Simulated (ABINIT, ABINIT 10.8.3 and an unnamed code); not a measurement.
**Do two plane-wave codes agree on AlN (P6_3mc)?**

At matched settings, how closely do two programs agree for AlN (P6_3mc)?

Calculated with ABINIT 10.8.3 and the unnamed code; PBE and many-body steps on it, plane waves.

The database entry behind the starting cell differs from later determinations by our own check (inner coordinate u about 0.002 short), so it need not match the best structure at ambient conditions.

## 1. The starting structure

The structure is hexagonal, space group P6_3mc (No. 186). Conventional cell: a = 3.113 Å, b = 3.113 Å, c = 4.981 Å, α = 90.00°, β = 90.00°, γ = 120.00°. Nearest to Al lie 4 N at 1.89 Å. Nearest to N lie 4 Al at 1.89 Å. Farther neighbours and most contacts between anions are not listed.

The cell and positions come from the Crystallography Open Database and are kept as given unless a step says otherwise.

## 2. Empty states on the mesh, 6×6×4 mesh, 559 bands

This step: ABINIT 10.8.3; DFT, PBE, plane waves, norm-conserving pseudopotentials.

The sums over transitions need many empty states on a uniform mesh; this step solves for them.

Contents of run.abi:

```
acell 3*1.0 Angstrom
rprim 
  3.113000000011 -0.000000000003 0.000000000000
  -1.556500000003 2.695937081992 0.000000000000
  0.000000000000 0.000000000000 4.981000000000
ntypat 2
znucl 13 7
natom 4
typat 1 1 2 2
xred 
  0.333333333333 0.666666666667 0.000000000000
  0.666666666667 0.333333333333 0.500000000000
  0.333333333333 0.666666666667 0.380000000000
  0.666666666667 0.333333333333 0.880000000000
pp_dirpath "pseudos"
pseudos "Al.upf, N.upf"
ecut 36
ngkpt 6 6 4
nshiftk 1
shiftk 0 0 0
kptopt 1
chksymbreak 0
irdden 1
istwfk *1
nband 559
prtvol 0
optdriver 6
gwr_task "HDIAGO"
paral_kgb 0
occopt 1
indata_prefix "in"
outdata_prefix "out"
tmpdata_prefix "tmp"
```

Command:

```console
$ OMP_NUM_THREADS=1 mpirun -n 4 abinit run.abi > log
```

The program printed:

```text
.Version 10.8.3 of ABINIT. v10.8.2 released Aug 2026.

 Symmetries : space group P6_3 m c (#186); Bravais hP (primitive hexag.)
[... echo of the input left out ...]
== DATASET  1 ==================================================================
-   mpi_nproc: 4, omp_nthreads: 1 (-1 if OMP is not activated)

--- !DatasetInfo
iteration_state: {dtset: 1, }
dimensions: {natom: 4, nkpt: 21, mband: 559, nsppol: 1, nspinor: 1, nspden: 1, mpw: 2934, }
cutoff_energies: {ecut:  36.0, pawecutdg:  -1.0, }
[...]
Direct band gap semiconductor
 Fundamental gap:     4.220 (eV)
   VBM:     5.314 (eV) at k: [ 0.0000E+00,  0.0000E+00,  0.0000E+00]
   CBM:     9.535 (eV) at k: [ 0.0000E+00,  0.0000E+00,  0.0000E+00]
 Direct gap:         4.220 (eV) at k: [ 0.0000E+00,  0.0000E+00,  0.0000E+00]

== END DATASET(S) ==============================================================
================================================================================

 -outvars: echo values of variables after computation  --------
           etotal      0.0000000000E+00
            nband         559
             nkpt          21
          spgroup         186
 [... the other variables as echoed above ...]

 Calculation completed.
```

Run time: 1.9 min. Hardware: 4 MPI ranks of Arm Neoverse V1, shared host; peak memory 2.2 GiB.

This step gave:

```yaml
gap: 4.220 eV
k_of_the_valence_top: 0, 0, 0
k_of_the_conduction_bottom: 0, 0, 0
least_direct_gap: 4.220 eV
k_points_computed: 21
lowest_point_of_the_top_converged_band_above_the_valence_top: 301.7899 eV
```

On this mesh the gap is 4.220 eV.

The density comes from a self-consistent run that is not shown.

## 3. Screening, 6×6×4 mesh, 229 bands, screening to 247.6 eV

The RPA dielectric matrix is built and inverted for each q.

This step: RPA screening on PBE, plane waves, norm-conserving pseudopotentials.

run.abi, as its differences from that of step 2:

```diff
@@ -22,10 +22,11 @@
 chksymbreak 0
-irdden 1
 istwfk *1
-nband 559
-prtvol 0
-optdriver 6
-gwr_task "HDIAGO"
-paral_kgb 0
 occopt 1
+irdwfk 1
+optdriver 3
+nband 229
+ecuteps 9.1
+inclvkb 2
+awtr 1
+symchi 1
 indata_prefix "in"
```

The program printed:

```text
.Version 10.8.3 of ABINIT. v10.8.2 released Aug 2026.

 Symmetries : space group P6_3 m c (#186); Bravais hP (primitive hexag.)
[... echo of the input left out ...]
== DATASET  1 ==================================================================
-   mpi_nproc: 4, omp_nthreads: 1 (-1 if OMP is not activated)

--- !DatasetInfo
iteration_state: {dtset: 1, }
dimensions: {natom: 4, nkpt: 21, mband: 229, nsppol: 1, nspinor: 1, nspden: 1, mpw: 2934, }
cutoff_energies: {ecut:  36.0, pawecutdg:  -1.0, }
electrons: {nelect:   1.60000000E+01, charge:   0.00000000E+00, occopt:   1.00000000E+00, tsmear:   1.00000000E-02, }

 SCREENING: Calculation of the susceptibility and dielectric matrices

 Based on a program developped by R.W. Godby, V. Olevano, G. Onida, and L. Reining.
 Incorporated in ABINIT by V. Olevano, G.-M. Rignanese, and M. Torrent.
.Using double precision arithmetic ; gwpc =  8

[... cell and pseudopotentials left out ...]
--------------------------------------------------------------------------------

 ==== K-mesh for the wavefunctions ====
 Number of points in the irreducible wedge :    21
[... list of points left out ...]
 Together with 12 symmetry operations and time-reversal symmetry
 yields   144 points in the full Brillouin Zone.

 ==== Q-mesh for the screening function ====
 Number of points in the irreducible wedge :    21
[... list of points left out ...]
 Together with 12 symmetry operations and time-reversal symmetry
 yields   144 points in the full Brillouin Zone.

 setmesh: FFT mesh size selected  =    24x   24x   40
          total number of points  =        23040

 vcoul_init : cutoff-mode = AUXILIARY_FUNCTION
 q-points for optical limit:   1
     1)      0.000010    0.000020    0.000030

- screening: taking advantage of time-reversal symmetry
- Maximum band index for partially occupied states nbvw = 8
- Remaining bands to be divided among processors   nbcw = 221
- Number of bands treated by each node ~55

 Number of electrons calculated from density =   16.0000; Expected =   16.0000
 average of density, n =  0.056718
 r_s =    1.6146
 omega_plasma =   22.9728 [eV]

 calculating chi0 at frequencies [eV] :
  1    0.000000E+00    0.000000E+00
  2    0.000000E+00    2.297283E+01

--------------------------------------------------------------------------------
  q-point number  1        q = ( 0.000000, 0.000000, 0.000000) [r.l.u.]
--------------------------------------------------------------------------------
[... chi0 elements left out ...]
 For q-point:  0.000010 0.000020 0.000030
  dielectric constant =   4.2131
  dielectric constant without local fields =   4.6428

  Average fulfillment of the sum rule on Im[epsilon] for q-point    1 :     92.50  [%]
[... wings left out ...]
  q-point number  2        q = ( 0.166667, 0.000000, 0.000000) [r.l.u.]
--------------------------------------------------------------------------------
[... chi0 elements left out ...]
  Average fulfillment of the sum rule on Im[epsilon] for q-point    2 :     96.06  [%]

 [... 19 further q-points ...]
```

It took 7.4 min on 4 MPI ranks; peak memory 2.5 GiB.

Numbers from this step:

| Quantity | Value |
| --- | --- |
| ε∞ with local fields, on this mesh, along the program's q direction | 4.213 |
| the same without local fields | 4.643 |
| plasma frequency | 22.97 eV |
| plane waves in the screening matrix | 373 |

Local fields lower ε∞ by 9 %.

## 4. ABINIT, norm-conserving, Godby-Needs plasmon pole

The self-energy is evaluated for the states that the input lists, and the levels follow from it, in one-shot runs by the linearised quasiparticle equation.

This step: G0W0 on PBE, plane waves, norm-conserving pseudopotentials.

run.abi, as its differences from that of step 3:

```diff
@@ -25,8 +25,15 @@
 irdwfk 1
-optdriver 3
+optdriver 4
 nband 229
+gwcalctyp 0
+ecutsigx 36
+symsigma 1
+nkptgw 1
+kptgw 
+  0.0000000000 0.0000000000 0.0000000000
+bdgw 
+  6 10
 ecuteps 9.1
-inclvkb 2
-awtr 1
-symchi 1
+irdscr 1
+ppmodel 1
 indata_prefix "in"
```

The program printed:

```text
.Version 10.8.3 of ABINIT. v10.8.2 released Aug 2026.

 Symmetries : space group P6_3 m c (#186); Bravais hP (primitive hexag.)
[... echo of the input left out ...]
== DATASET  1 ==================================================================
-   mpi_nproc: 4, omp_nthreads: 1 (-1 if OMP is not activated)

--- !DatasetInfo
iteration_state: {dtset: 1, }
dimensions: {natom: 4, nkpt: 21, mband: 229, nsppol: 1, nspinor: 1, nspden: 1, mpw: 2934, }
cutoff_energies: {ecut:  36.0, pawecutdg:  -1.0, }
electrons: {nelect:   1.60000000E+01, charge:   0.00000000E+00, occopt:   1.00000000E+00, tsmear:   1.00000000E-02, }

 SIGMA: Calculation of the GW corrections

 Based on a program developped by R.W. Godby, V. Olevano, G. Onida, and L. Reining.
 Incorporated in ABINIT by V. Olevano, G.-M. Rignanese, and M. Torrent.
.Using double precision arithmetic ; gwpc =  8

[... cell and pseudopotentials left out ...]
--------------------------------------------------------------------------------

 ==== K-mesh for the wavefunctions ====
 Number of points in the irreducible wedge :    21
[... list of points left out ...]
 Together with 12 symmetry operations and time-reversal symmetry
 yields   144 points in the full Brillouin Zone.

 ==== Q-mesh for screening function ====
 Number of points in the irreducible wedge :    21
[... list of points left out ...]
 Together with 12 symmetry operations and time-reversal symmetry
 yields   144 points in the full Brillouin Zone.

 vcoul_init : cutoff-mode = AUXILIARY_FUNCTION
 q-points for optical limit:   1
     1)      0.000010    0.000020    0.000030
 setmesh: FFT mesh size selected  =    27x   27x   54
          total number of points  =        39366

 Number of electrons calculated from density =   16.0000; Expected =   16.0000
 average of density, n =  0.056718
 r_s =    1.6146
 omega_plasma =   22.9728 [eV]

 === KS Band Gaps ===
  >>>> For spin  1
   Minimum direct gap =   4.2205 [eV], located at k-point      :   0.0000  0.0000  0.0000
   Fundamental gap    =   4.2205 [eV], Top of valence bands at :   0.0000  0.0000  0.0000
                                       Bottom of conduction at :   0.0000  0.0000  0.0000
 SIGMA fundamental parameters:
 PLASMON POLE MODEL  1
 number of plane-waves for SigmaX                 2863
 number of plane-waves for SigmaC and W            373
 number of plane-waves for wavefunctions          2863
 number of bands                                   229
 number of independent spin polarizations            1
 number of spinorial components                      1
 number of k-points in IBZ                          21
 number of q-points in IBZ                          21
 number of symmetry operations                      12
 number of k-points in BZ                          144
 number of q-points in BZ                          144
 number of frequencies for dSigma/dE                 9
 frequency step for dSigma/dE [eV]                0.25
 number of omega for Sigma on real axis              0
 max omega for Sigma on real axis  [eV]           0.00
 zcut for avoiding poles [eV]                     0.10

 EPSILON^-1 parameters (SCR file):
 dimension of the eps^-1 matrix on file            373
 dimension of the eps^-1 matrix used               373
 number of plane-waves for wavefunctions          2863
 number of bands                                   229
 number of q-points in IBZ                          21
 number of frequencies                               2
 number of real frequencies                          1
 number of imag frequencies                          1

 matrix elements of self-energy operator (all in [eV])

 Perturbative Calculation

--- !SelfEnergy_ee
iteration_state: {dtset: 1, }
kpoint     : [   0.000,    0.000,    0.000, ]
spin       : 1
KS_gap     :    4.220
QP_gap     :    5.629
Delta_QP_KS:    1.408
data: !SigmaeeData |
     Band     E0 <VxcDFT>   SigX SigC(E0)      Z dSigC/dE  Sig(E)    E-E0       E
        6   5.135 -16.968 -20.992   2.883   0.786  -0.272 -17.865  -0.897   4.237
        7   5.135 -16.968 -20.992   2.883   0.786  -0.272 -17.865  -0.897   4.237
        8   5.314 -17.078 -21.024   2.845   0.786  -0.272 -17.944  -0.866   4.448
        9   9.535 -12.527  -8.048  -3.815   0.817  -0.224 -11.985   0.542  10.077
       10  11.990 -10.836  -5.799  -4.320   0.826  -0.210 -10.244   0.592  12.582

== END DATASET(S) ==============================================================
================================================================================

 -outvars: echo values of variables after computation  --------
           etotal      0.0000000000E+00
            nband         229
             nkpt          21
          spgroup         186
 [... the other variables as echoed above ...]

 Calculation completed.
```

Elapsed: 43 s, on 4 MPI ranks; peak memory 2.9 GiB.

This step gave:

| Property | Result |
| --- | --- |
| G0W0 gap on the points computed | 5.629 eV |
| starting gap on the mesh | 4.220 eV |
| k of the valence top | 0, 0, 0 |
| k of the conduction bottom | 0, 0, 0 |
| Z at the valence top | 0.786 |
| Z at the conduction bottom | 0.817 |
| least direct G0W0 gap on the computed points | 5.629 eV |

The gap on the mesh goes from 4.22 eV to 5.63 eV, a correction of +1.41 eV.

## 5. Screening, 6×6×4 mesh, 229 bands, screening to 247.6 eV

This step: RPA screening on PBE, plane waves, norm-conserving pseudopotentials.

run.abi, as its differences from that of step 4:

```diff
@@ -25,15 +25,14 @@
 irdwfk 1
-optdriver 4
+optdriver 3
 nband 229
-gwcalctyp 0
-ecutsigx 36
-symsigma 1
-nkptgw 1
-kptgw 
-  0.0000000000 0.0000000000 0.0000000000
-bdgw 
-  6 10
 ecuteps 9.1
-irdscr 1
-ppmodel 1
+inclvkb 2
+awtr 1
+symchi 1
+gwcalctyp 2
+nfreqre 16
+freqremax 40 eV
+nfreqim 8
+spmeth 1
+nomegasf 120
 indata_prefix "in"
```

The program printed:

```text
.Version 10.8.3 of ABINIT. v10.8.2 released Aug 2026.

 Symmetries : space group P6_3 m c (#186); Bravais hP (primitive hexag.)
[... echo of the input left out ...]
== DATASET  1 ==================================================================
-   mpi_nproc: 4, omp_nthreads: 1 (-1 if OMP is not activated)

--- !DatasetInfo
iteration_state: {dtset: 1, }
dimensions: {natom: 4, nkpt: 21, mband: 229, nsppol: 1, nspinor: 1, nspden: 1, mpw: 2934, }
cutoff_energies: {ecut:  36.0, pawecutdg:  -1.0, }
electrons: {nelect:   1.60000000E+01, charge:   0.00000000E+00, occopt:   1.00000000E+00, tsmear:   1.00000000E-02, }

 SCREENING: Calculation of the susceptibility and dielectric matrices

 Based on a program developped by R.W. Godby, V. Olevano, G. Onida, and L. Reining.
 Incorporated in ABINIT by V. Olevano, G.-M. Rignanese, and M. Torrent.
.Using double precision arithmetic ; gwpc =  8

[... cell and pseudopotentials left out ...]
--------------------------------------------------------------------------------

 ==== K-mesh for the wavefunctions ====
 Number of points in the irreducible wedge :    21
[... list of points left out ...]
 Together with 12 symmetry operations and time-reversal symmetry
 yields   144 points in the full Brillouin Zone.

 ==== Q-mesh for the screening function ====
 Number of points in the irreducible wedge :    21
[... list of points left out ...]
 Together with 12 symmetry operations and time-reversal symmetry
 yields   144 points in the full Brillouin Zone.

 setmesh: FFT mesh size selected  =    24x   24x   40
          total number of points  =        23040

 vcoul_init : cutoff-mode = AUXILIARY_FUNCTION
 q-points for optical limit:   1
     1)      0.000010    0.000020    0.000030

- screening: taking advantage of time-reversal symmetry
- Maximum band index for partially occupied states nbvw = 8
- Remaining bands to be divided among processors   nbcw = 221
- Number of bands treated by each node ~55

 Number of electrons calculated from density =   16.0000; Expected =   16.0000
 average of density, n =  0.056718
 r_s =    1.6146
 omega_plasma =   22.9728 [eV]

 calculating chi0 at frequencies [eV] :
  1    0.000000E+00    0.000000E+00
  2    2.666667E+00    0.000000E+00
  3    5.333333E+00    0.000000E+00
[...]
23    0.000000E+00    5.850781E+01
 24    0.000000E+00    8.237963E+01

--------------------------------------------------------------------------------
  q-point number  1        q = ( 0.000000, 0.000000, 0.000000) [r.l.u.]
--------------------------------------------------------------------------------
[... chi0 elements left out ...]
  [... further frequencies ...]

 No. of calculated frequencies >  15, stop printing
 For q-point:  0.000010 0.000020 0.000030
  dielectric constant =   4.2462
  dielectric constant without local fields =   4.6817

  Average fulfillment of the sum rule on Im[epsilon] for q-point    1 :     92.50  [%]
[... wings left out ...]
  q-point number  2        q = ( 0.166667, 0.000000, 0.000000) [r.l.u.]
--------------------------------------------------------------------------------
[... chi0 elements left out ...]
  [... further frequencies ...]

 No. of calculated frequencies >  15, stop printing
  Average fulfillment of the sum rule on Im[epsilon] for q-point    2 :     96.06  [%]

 [... 19 further q-points ...]
```

It took 17 min on 4 MPI ranks; peak memory 3.1 GiB; 67 min of CPU time.

This step gave:

```yaml
eps_infinity_with_local_fields_on_this_mesh_along_the_program_s_q_direction: 4.246
the_same_without_local_fields: 4.682
plasma_frequency: 22.97 eV
plane_waves_in_the_screening_matrix: 373
```

(Part 1 of 2 ends here.)

[Paths, hosts, dates, memory and timing lines, banners, echoed tables and standing remarks are left out of the program output.]

[Logs are printed without paths, hosts, clocks, repeated set-up lines and the standing remarks that a program may print on its own settings, such as how far it seeks lower states.]

[Runs of the session that timed out or met a known fault of the program may be left out.]

[Hosts, paths, dates, database ids (printed as entryN), source tags and the programs' standing remarks are cut or masked in the printed files.]

[G0W0 gaps are taken among the corrected bands and points alone; a level outside them can change the order at an edge.]

[Where the unnamed code stands beside ABINIT at settings called matched, ABINIT's density can come from a denser mesh and the files from another edition; pairs whose starting gaps differed by over 0.03 eV were left out, so agreement reads better than it is.]
